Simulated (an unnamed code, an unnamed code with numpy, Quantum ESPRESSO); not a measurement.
# LiCl: band edges in two programs, part 4 of 4

Wanted: the same band-edge quantities of LiCl from two programs at one cell.

Quantum ESPRESSO 7.5 and the unnamed code; DFT LDA, scalar-relativistic, plane waves, PseudoDojo stringent norm-conserving pseudopotentials (the session's first sound run).

So far. Step 6 (Deformation potentials, Quantum ESPRESSO): One per cent more volume, by uniform scaling, moves the gap of 5.86 eV by -36 meV. Step 7 (Zone-centre phonons and dielectric response, Quantum …): The three lowest modes stand at up to 10 cm⁻¹ in size, where pure translations would give zero.

### 8. Modes, infrared intensities and the static constant, Quantum ESPRESSO

The dynamical matrix is diagonalised with the sum rule, and the modes' dipoles give the ionic part of the static constant.

Input file dynmat.in:

```
 &input
    fildyn='g.dyn',
    asr='simple',
    fileig='dynmat.eig',
    lperm=.true.,
 /
```

Run with:

```console
> dynmat.x -in dynmat.in > dynmat.out
```

Numbers of over 12 decimals in the logs are rounded to 6 here.

The program printed:

```text
[banner, memory and clock lines left out]
Program DYNMAT v.7.5

     Reading Dynamical Matrix from file g.dyn
     ...Force constants read
     ...epsilon and Z* read
     A direction for q was not specified:TO-LO splitting will be absent

     Polarizability (A^3 units)
     multiply by 0.647475 for Clausius-Mossotti correction
         9.735760    0.000000    0.000000
         0.000000    9.735760   -0.000000
         0.000000    0.000000    9.971209

     IR activities are in (D/A)^2/amu units

# mode   [cm-1]    [THz]      IR
    1      0.00    0.0000    0.0000
    2      0.00    0.0000    0.0000
    3      0.00    0.0000    0.0000
    4     70.62    2.1170    0.0000
    5     70.62    2.1170    0.0000
    6    191.13    5.7300    0.0000
    7    339.68   10.1832    8.1119
    8    359.63   10.7813    0.0000
    9    359.63   10.7813    0.0000
   10    363.04   10.8837    7.7505
   11    363.04   10.8837    7.7505
   12    391.59   11.7395    0.0000

Electronic dielectric permittivity tensor (relative, adimensional)
         2.620322    0.000000    0.000000
         0.000000    2.620322   -0.000000
         0.000000    0.000000    2.659508

 ... with zone-center polar mode contributions
         4.281430    0.000000   -0.000000
         0.000000    4.281430   -0.000000
        -0.000000   -0.000000    4.645464

116 [cm-1]
 ( -0.000000   0.000000     0.000000   0.000000     0.693934   0.000000   )
 (  0.000000   0.000000    -0.000000   0.000000     0.693934   0.000000   )
 ( -0.000000   0.000000     0.000000   0.000000    -0.135851   0.000000   )
 (  0.000000   0.000000    -0.000000   0.000000    -0.135851   0.000000   )
     freq (    8) =      10.781290 [THz] =     359.625113 [cm-1]
 (  0.583145  -0.000000    -0.377545   0.000000    -0.000000   0.000000   )
 ( -0.583145   0.000000     0.377545  -0.000000     0.000000  -0.000000   )
 (  0.110736  -0.000000    -0.071693   0.000000     0.000000  -0.000000   )
 ( -0.110736   0.000000     0.071693  -0.000000    -0.000000   0.000000   )
     freq (    9) =      10.781290 [THz] =     359.625113 [cm-1]
 ( -0.377545   0.000000    -0.583145   0.000000    -0.000000   0.000000   )
 (  0.377545   0.000000     0.583145   0.000000     0.000000   0.000000   )
 ( -0.071693   0.000000    -0.110736   0.000000    -0.000000   0.000000   )
 (  0.071693   0.000000     0.110736   0.000000    -0.000000   0.000000   )
     freq (   10) =      10.883662 [THz] =     363.039882 [cm-1]
 ( -0.581165   0.000000     0.379199   0.000000     0.000000   0.000000   )
 ( -0.581165   0.000000     0.379199   0.000000    -0.000000   0.000000   )
 (  0.113774   0.000000    -0.074235   0.000000    -0.000000   0.000000   )
 (  0.113774   0.000000    -0.074235   0.000000     0.000000   0.000000   )
     freq (   11) =      10.883662 [THz] =     363.039882 [cm-1]
 (  0.379199   0.000000     0.581165   0.000000     0.000000   0.000000   )
 (  0.379199   0.000000     0.581165   0.000000    -0.000000   0.000000   )
 ( -0.074235   0.000000    -0.113774   0.000000     0.000000   0.000000   )
 ( -0.074235   0.000000    -0.113774   0.000000    -0.000000   0.000000   )
     freq (   12) =      11.739502 [THz] =     391.587628 [cm-1]
 (  0.000000   0.000000    -0.000000   0.000000     0.706025   0.000000   )
 (  0.000000   0.000000    -0.000000   0.000000    -0.706025   0.000000   )
 ( -0.000000   0.000000     0.000000   0.000000    -0.039090   0.000000   )
 ( -0.000000   0.000000     0.000000   0.000000     0.039090   0.000000   )
 **************************************************************************
```

Unit eigenvectors of the mass-weighted matrix after the sum rule; no LO-TO term. The modes at Γ (shares of kinetic energy by element, %):

```csv
mode,frequency (cm⁻¹),symmetry,Li %,Cl %
1,0.0,A_1 I+R,16,84
2,0.0,E_1 I+R,16,84
3,0.0,E_1 I+R,16,84
4,70.6,E_2 R,16,84
5,70.6,E_2 R,16,84
6,191.1,B_1,2,98
7,339.7,A_1 I+R,84,16
8,359.6,E_2 R,84,16
9,359.6,E_2 R,84,16
10,363.0,E_1 I+R,84,16
11,363.0,E_1 I+R,84,16
12,391.6,B_1,98,2
```

Each mode apart, no LO-TO term. Lines of the infrared spectrum (strongest = 100):

```csv
position (cm⁻¹),lines merged,label,"IR intensity, relative"
71,2,E_2 R,0.0
191,1,B_1,0.0
340,1,A_1 I+R,52
360,2,E_2 R,0.0
363,2,E_1 I+R,100
392,1,B_1,0.0
```

ε₀ (ions relaxed, fixed cell):

```
4.28 0.00 0.00
0.00 4.28 0.00
0.00 0.00 4.65
```

The highest mode in this list at Γ, 391.6 cm⁻¹, is mostly motion of Li (98 % of the kinetic energy). The infrared spectrum is led by the line at 363 cm⁻¹ (E_1 I+R), followed by 340 (A_1 I+R).

### 9. Bands over the whole zone, the unnamed code

This step: DFT LDA, scalar-relativistic, plane waves, PAW (unnamed code).

Input file input.yaml:

```yaml
crystal:
  lattice:
    - [3.7998588811, 3.0e-10, 0.0]
    - [-1.8999294408, 3.2907743217, 0.0]
    - [0.0, 0.0, 6.038274838]
  atoms:
    - { symbol: Li, position: [0.6666666667, 0.3333333333, 0.878940362] }
    - { symbol: Li, position: [0.3333333333, 0.6666666667, 0.378940362] }
    - { symbol: Cl, position: [0.6666666667, 0.3333333333, 0.496060638] }
    - { symbol: Cl, position: [0.3333333333, 0.6666666667, 0.996060638] }
kpoints:
  mp_grid: { grid: [6, 6, 4] }
  band_path:
    path:
      - [[0.0, 0.0, 0.0], [0.5, 0.0, 0.0], [0.33333333, 0.33333333, 0.0], [0.0, 0.0, 0.0], [0.0, 0.0, 0.5], [0.5, 0.0, 0.5], [0.33333333, 0.33333333, 0.5], [0.0, 0.0, 0.5]]
      - [[0.5, 0.0, 0.5], [0.5, 0.0, 0.0]]
      - [[0.33333333, 0.33333333, 0.5], [0.33333333, 0.33333333, 0.0]]
    npoints: 8
hamiltonian:
  xc: lda
scf:
  occupations: { method: gaussian, width: 0.01 }
  n_extra_bands: 10
output:
  eigenvalues: true
  boltztrap: { nscf_kmesh: [18, 18, 10] }
checkpoint:
  read: start.run
  write: ck
  compress: false
  write_wavefunctions: false
  write_every: 100000
```

Run with:

```console
> dft run input.yaml --threads 4 --pin off --max-ram 9216MiB --backend cpu --events-out ev --progress --plain --runs-dir out
```

The program printed:

```text
scf.n_extra_bands = 10 over 10 filled bands (N_el = 20.0): the run solves 20 bands
Engine: dft, aarch64-unknown-linux-gnu
Pseudopotentials: kind: paw
Pseudopotential: Li, paw, valence charge 3, recommended cutoff 420 eV (normal), Li.paw
Pseudopotential: Cl, paw, valence charge 7, recommended cutoff 420 eV (normal), Cl.paw
Functional definition: SPW92
  exchange = slater_x
  correlation = pw_c
Crystal: 4 atoms, lattice volume = 75.505 Å³
[...]
--- Band table (eV; the first three rows and the last of 21) ---
  k-point 0: bands = [... 6 lower, -0.3219, 0.0861, 0.0861, 0.2069, 6.0621, 8.2846, 9.8080, 9.8080, ... 6 higher]
  k-point 1: bands = [... 6 lower, -0.2646, -0.2522, 0.0239, 0.0239, 6.5165, 8.0847, 9.8183, 9.8183, ... 6 higher]
  k-point 2: bands = [... 6 lower, -0.1228, -0.1228, -0.1228, -0.1228, 7.4234, 7.4234, 10.0392, 10.0392, ... 6 higher]
  k-point 20: bands = [... 6 lower, -1.5673, -1.5673, -0.2992, -0.2992, 8.6365, 8.6365, 8.8375, 8.8375, ... 6 higher]
[key lines of the parts left out:]
SCF converged after 2 iterations
Free energy (F): -2498.817306 eV
Fermi energy:    3.134490 eV
```

It took 12 s on 4 threads; peak memory 0.4 GiB.

Numbers from this step:

```
free energy                         : -2498.8173 eV
energy per atom                     : -624.7043 eV
gap on the ground-state mesh        : 5.855 eV
direct gap on the ground-state mesh : 5.855 eV
```

The electronic bands at the labelled points (eV, zero at the Fermi level of the run; v1 is the highest filled band, c1 the lowest empty one):

```csv
point,v4,v3,v2,v1,c1,c2,c3,c4
Γ,-3.46,-3.05,-3.05,-2.93,2.93,5.15,6.67,6.67
halfway,-3.93,-3.81,-3.20,-3.17,4.04,5.75,6.13,7.20
M,-4.34,-4.09,-3.67,-3.37,4.59,4.69,6.08,7.07
halfway,-4.41,-4.10,-3.79,-3.64,4.55,5.40,6.22,7.45
K,-4.41,-4.14,-3.92,-3.92,4.33,6.32,7.02,7.02
halfway,-4.24,-3.71,-3.41,-3.25,4.43,5.64,6.51,6.62
Γ,-3.46,-3.05,-3.05,-2.93,2.93,5.15,6.67,6.67
halfway,-3.40,-3.39,-3.11,-3.11,3.38,4.95,6.68,6.68
A,-3.26,-3.26,-3.26,-3.26,4.29,4.29,6.91,6.91
halfway,-3.66,-3.66,-3.52,-3.52,4.46,4.46,6.64,6.64
L,-3.76,-3.76,-3.65,-3.65,4.09,4.09,6.73,6.73
halfway,-4.20,-4.20,-3.48,-3.48,4.61,4.61,6.59,6.59
H,-4.70,-4.70,-3.43,-3.43,5.50,5.50,5.70,5.70
halfway,-3.83,-3.83,-3.52,-3.52,4.63,4.63,6.51,6.51
A,-3.26,-3.26,-3.26,-3.26,4.29,4.29,6.91,6.91
jump to L,-3.76,-3.76,-3.65,-3.65,4.09,4.09,6.73,6.73
halfway,-4.07,-4.00,-3.55,-3.49,4.11,4.54,6.87,6.90
M,-4.34,-4.09,-3.67,-3.37,4.59,4.69,6.08,7.07
jump to H,-4.70,-4.70,-3.43,-3.43,5.50,5.50,5.70,5.70
halfway,-4.62,-4.32,-3.64,-3.64,4.78,6.07,6.07,6.24
K,-4.41,-4.14,-3.92,-3.92,4.33,6.32,7.02,7.02
```

The path shows a direct gap of 5.86 eV (valence top at Γ, conduction bottom at Γ).

### 10. Effective masses, the unnamed code

input.yaml, the sections that differ from step 9:

```yaml
kpoints:
  mp_grid: { grid: [6, 6, 4] }
output:
  eigenvalues: true
  eigenstates:
    kpoints:
      - [0.0, 0.0, 0.0]
      - [0.004838131, -0.002419065, 0.0]
      - [0.0, 0.004189944, 0.0]
      - [0.0, 0.0, 0.00768817]
      - [0.003421075, 0.0012522, 0.0]
      - [0.003421075, -0.004673275, 0.0]
      - [0.003421075, -0.001710537, 0.005436357]
      - [0.003421075, -0.001710537, -0.005436357]
      [... 98 more points cut here ...]
# crystal, hamiltonian, scf, checkpoint: as in step 9
```

The program printed:

```text
[...]
Crystal: 4 atoms, lattice volume = 75.505 Å³
Basis set: ecut = 420 eV, 1461 PW (Γ)
Bands: 20, of which v1, the nominal top of the filled ones, is band 10 counted from 1 (9 counted from 0)
Symmetry: 12 space group operations
[...]
k-points: 21 of 144 (time reversal used)
[...]
--- Band table (eV; the first three rows and the last of 21) ---
  k-point 0: bands = [... 6 lower, -0.3219, 0.0861, 0.0861, 0.2069, 6.0621, 8.2846, 9.8080, 9.8080, ... 6 higher]
  k-point 1: bands = [... 6 lower, -0.2646, -0.2522, 0.0239, 0.0239, 6.5165, 8.0847, 9.8183, 9.8183, ... 6 higher]
  k-point 2: bands = [... 6 lower, -0.1228, -0.1228, -0.1228, -0.1228, 7.4234, 7.4234, 10.0392, 10.0392, ... 6 higher]
  k-point 20: bands = [... 6 lower, -1.5673, -1.5673, -0.2992, -0.2992, 8.6365, 8.6365, 8.8375, 8.8375, ... 6 higher]
[key lines of the parts left out:]
SCF converged after 2 iterations
Free energy (F): -2498.817306 eV
Fermi energy:    3.134490 eV
```

Wall time 5.9 s (4 threads); peak memory 0.34 GiB.

Numbers from this step:

* gap: 5.855 eV
* least direct gap at the extrema: 5.855 eV

Principal masses from central differences at 0.008 and 0.03 1/Å; none where several bands meet, where no mass tensor could be fitted or where the gap at the point is too small for a parabola. Band extrema:

```csv
band,point,k1,k2,k3,valleys in the zone,degeneracy,E - E_VBM (eV),direct gap there (eV),m1 (m_e),m2 (m_e),m3 (m_e),DOS mass of one valley (m_e),conductivity mass (m_e),non-parabolicity (1/eV)
conduction,Γ,0,0,0,1,1,5.855,5.855,0.505,0.511,0.511,0.509,0.509,-
valence,Γ,0,0,0,1,1,0,5.855,0.503,3.7,3.7,1.9,1.19,-
```

Cartesian directions of the cell. Directional masses, by row:

```csv
band,point,branch from the edge,offset from the edge (eV),m along 100 (m_e),m along 010 (m_e),m along 001 (m_e),m along 110 (m_e),m along 101 (m_e),m along 011 (m_e),m along 111 (m_e)
conduction,Γ,1,0,0.511,0.511,0.505,0.511,0.508,0.508,0.509
valence,Γ,1,0,3.64,3.64,0.5,3.64,0.889,0.889,1.19
```

The refined gap is 5.855 eV, within a few meV of the value on the ground-state mesh.

### 11. Transport from the interpolated bands, the unnamed code

This step: DFT LDA, scalar-relativistic, plane waves, PAW (unnamed code with numpy post-processing).

Numbers from this step:

| Item | Value |
| --- | --- |
| hole density-of-states mass at 300 K | 2.18 m_e, all valleys |
| electron density-of-states mass at 300 K | 0.515 m_e, all valleys; rough where light |
| gap used | 5.855 eV |

Mean of the diagonal. The Seebeck coefficient by n-type doping:

```csv
n-type doping (cm^-3),300 K (μV/K),600 K (μV/K),900 K (μV/K)
1.0e17,-604,-697,-752
1.0e18,-407,-499,-554
3.0e18,-314,-405,-460
1.0e19,-216,-304,-357
3.0e19,-136,-215,-266
1.0e20,-71.6,-130,-173
3.0e20,-36.9,-71.7,-102
1.0e21,-16.2,-32.9,-50.8
```

Mean of the diagonal. Seebeck coefficient against p-type doping:

```csv
p-type doping (cm^-3),300 K (μV/K),600 K (μV/K),900 K (μV/K)
1.0e17,808,955,1037
1.0e18,609,757,839
3.0e18,515,662,744
1.0e19,412,559,641
3.0e19,321,465,546
1.0e20,227,365,444
3.0e20,159,279,353
1.0e21,114,198,259
```

Settings: bands on 18×18×10 points, 1432 star functions (5 a point), sums on 108×108×60; no shift of the gap.

The thermal density-of-states mass of electrons, 0.52 mₑ, agrees with 0.51 mₑ from the curvature and the valley count.

### 12. Deformation potentials, the unnamed code

Numbers from this step:

```
modulus for uniform scaling (Voigt)     : 30.1 GPa
conduction volume potential             : -2.005 eV, from the deepest semicore band
valence volume potential                : 1.622 eV, from the deepest semicore band
longitudinal constants                  : 41.3, 41.3, 39.4 GPa, along x, y and z of the run's Cartesian frame, ions relaxed
effective acoustic potentials           : 2.08, 2.56 eV, electrons and holes, as the scattering model takes them: the volume part, with a shear part where a uniaxial potential or b and d were obtained; below cubic symmetry the r.m.s. over the strain directions that were run, each counted once
bulk modulus                            : 30.1 GPa
volume deformation potential of the gap : -3.627 eV, dE_gap/dlnV
pressure coefficient of the gap         : 117.3 meV/GPa
```

Central differences at +-0.005; hydro per unit volume strain; mean over a degenerate set; potential at the nuclei: smooth potential under a Gaussian of 0.2 Å, mean over atoms; neither reference gives absolute potentials. Deformation, by row:

```csv
strain,band,point,kx (Å⁻¹),ky (Å⁻¹),kz (Å⁻¹),"dE/d(strain), from the electrostatic potential at the nuclei (eV)",the same from the deepest semicore band (eV),lowest branch less the mean (eV),highest branch less the mean (eV)
hydro,conduction,Γ,0,0,0,-3.091,-2.005,-,-
hydro,valence,Γ,0,0,0,0.536,1.622,-,-
xx,conduction,Γ,0,0,0,-3.028,-1.876,-,-
xx,valence,Γ,0,0,0,2.058,3.211,-,-
zz,conduction,Γ,0,0,0,-3.229,-2.27,-,-
zz,valence,Γ,0,0,0,-2.639,-1.68,-,-
```

One per cent more volume, by uniform scaling, moves the gap of 5.86 eV by -36 meV.

### 13. Zone-centre phonons and dielectric response, the unnamed code

The force constants come from the linear response of the density to a displacement.

This step: DFT LDA, scalar-relativistic, plane waves, PAW (unnamed code).

input.yaml, the sections that differ from step 10:

```yaml
scf:
  occupations: { method: fixed }
output:
  eigenvalues: true
phonons:
  method: dfpt
  dielectric: true
  rigid_motions: translations
# crystal, kpoints, hamiltonian: as in step 10
# checkpoint: removed
```

The program printed:

```text
[...]
Crystal: 4 atoms, lattice volume = 75.505 Å³
Basis set: ecut = 420 eV, 1461 PW (Γ), exchange–correlation on 54×54×96 points (8 copies of the dense FFT grid, shifted against one another)
Bands: 14, of which v1, the nominal top of the filled ones, is band 10 counted from 1 (9 counted from 0)
Symmetry: 12 space group operations
k-points: 47 of 144 (irreducible under 2 space group operations, time reversal used)
[...]
optical modes at Γ + LO–TO along q̂ = [1.0000, 0.0000, 0.0000]:
      ω (cm⁻¹)  modes    IR ((D/Å)²/amu)
[...]
optical modes at Γ + LO–TO along q̂ = [0.0000, 1.0000, 0.0000]:
      ω (cm⁻¹)  modes    IR ((D/Å)²/amu)
[...]
optical modes at Γ + LO–TO along q̂ = [0.0000, 0.0000, 1.0000]:
      ω (cm⁻¹)  modes    IR ((D/Å)²/amu)
[...]
359.65      2             0.0000
        363.07      2            15.4542
        391.69      1             0.0000
        448.84      1             8.0972
[key lines of the parts left out:]
SCF converged after 8 iterations
Free energy (F): -2498.817306 eV
Fermi energy:    0.206883 eV
```

Run time: 26 s. Hardware: 4 threads; peak memory 0.54 GiB.

Numbers from this step:

| Quantity | Value |
| --- | --- |
| VBM k | 0, 0, 0 |
| CBM k | 0, 0, 0 |
| point group | 6mm |

ε∞:

```
2.62 0.00 0.00
0.00 2.62 0.00
0.00 0.00 2.66
```

ε₀ (ions relaxed, fixed cell):

```
4.27 0.00 0.00
0.00 4.27 0.00
0.00 0.00 4.64
```

Born charge (rows field, columns displacement) (e), principal values of the symmetric part by kind of site:

```csv
atom,atoms with these values,low,middle,high,mean
Li1,2,0.99,0.99,1.01,0.99
Cl3,2,-1.01,-0.99,-0.99,-0.99
```

In full for Li1:

```
0.99 0.00 0.00
0.00 0.99 0.00
0.00 0.00 1.01
```

The ions raise the dielectric constant from 2.63 to 4.39, as means over the axes. At Γ itself the modes leave out the LO-TO term; with it the longitudinal polar modes lie above their transverse partners.

### 14. What came out

| Item | Value |
| --- | --- |
| gap | 5.86 (Quantum ESPRESSO), 5.86 (unnamed code) eV |
| electron conductivity mass | 0.509 (Quantum ESPRESSO), 0.509 (unnamed code) mₑ |
| Seebeck, n-type 1e19 cm⁻³, 300 K | -216 (Quantum ESPRESSO), -216 (unnamed code) µV/K |
| Seebeck, p-type 1e19 cm⁻³, 300 K | 412 (Quantum ESPRESSO), 412 (unnamed code) µV/K |
| volume deformation potential of the gap | -3.63 (Quantum ESPRESSO), -3.63 (unnamed code) eV |
| pressure coefficient of the gap | 117 (Quantum ESPRESSO), 117 (unnamed code) meV/GPa |
| bulk modulus | 30.2 (Quantum ESPRESSO), 30.1 (unnamed code) GPa |
| ε∞ | 2.63 (Quantum ESPRESSO), 2.63 (unnamed code) |
| static dielectric constant | 4.40 (Quantum ESPRESSO), 4.39 (unnamed code) |

In words: The gaps differ by 2 meV. Among the quantities of the table that exceed 0.2 in their units, and the masses, the largest relative difference is in the bulk modulus (0.3 %), and the median over these 9 is 0.0 %. The programs use different potentials, which explains part of the differences. Potentials of a single edge depend on each program's reference level, so only differences of edges are ranked here. The runs shown took, of CPU time, 2.7 min in the unnamed code, on shared hosts. The structure was relaxed in Quantum ESPRESSO beforehand. The strained runs behind the potentials are not shown. Semilocal functionals usually give gaps that are too small, and light masses that are too light along with them.

[Launcher and loader lines and one remark on files are left out of these logs.]

[Logs are printed without paths, hosts, clocks, repeated set-up lines and the standing remarks that a program may print on its own settings, such as how far it seeks lower states.]

[Hosts, paths, dates, database ids (printed as entryN), source tags and the programs' standing remarks are cut or masked in the printed files.]
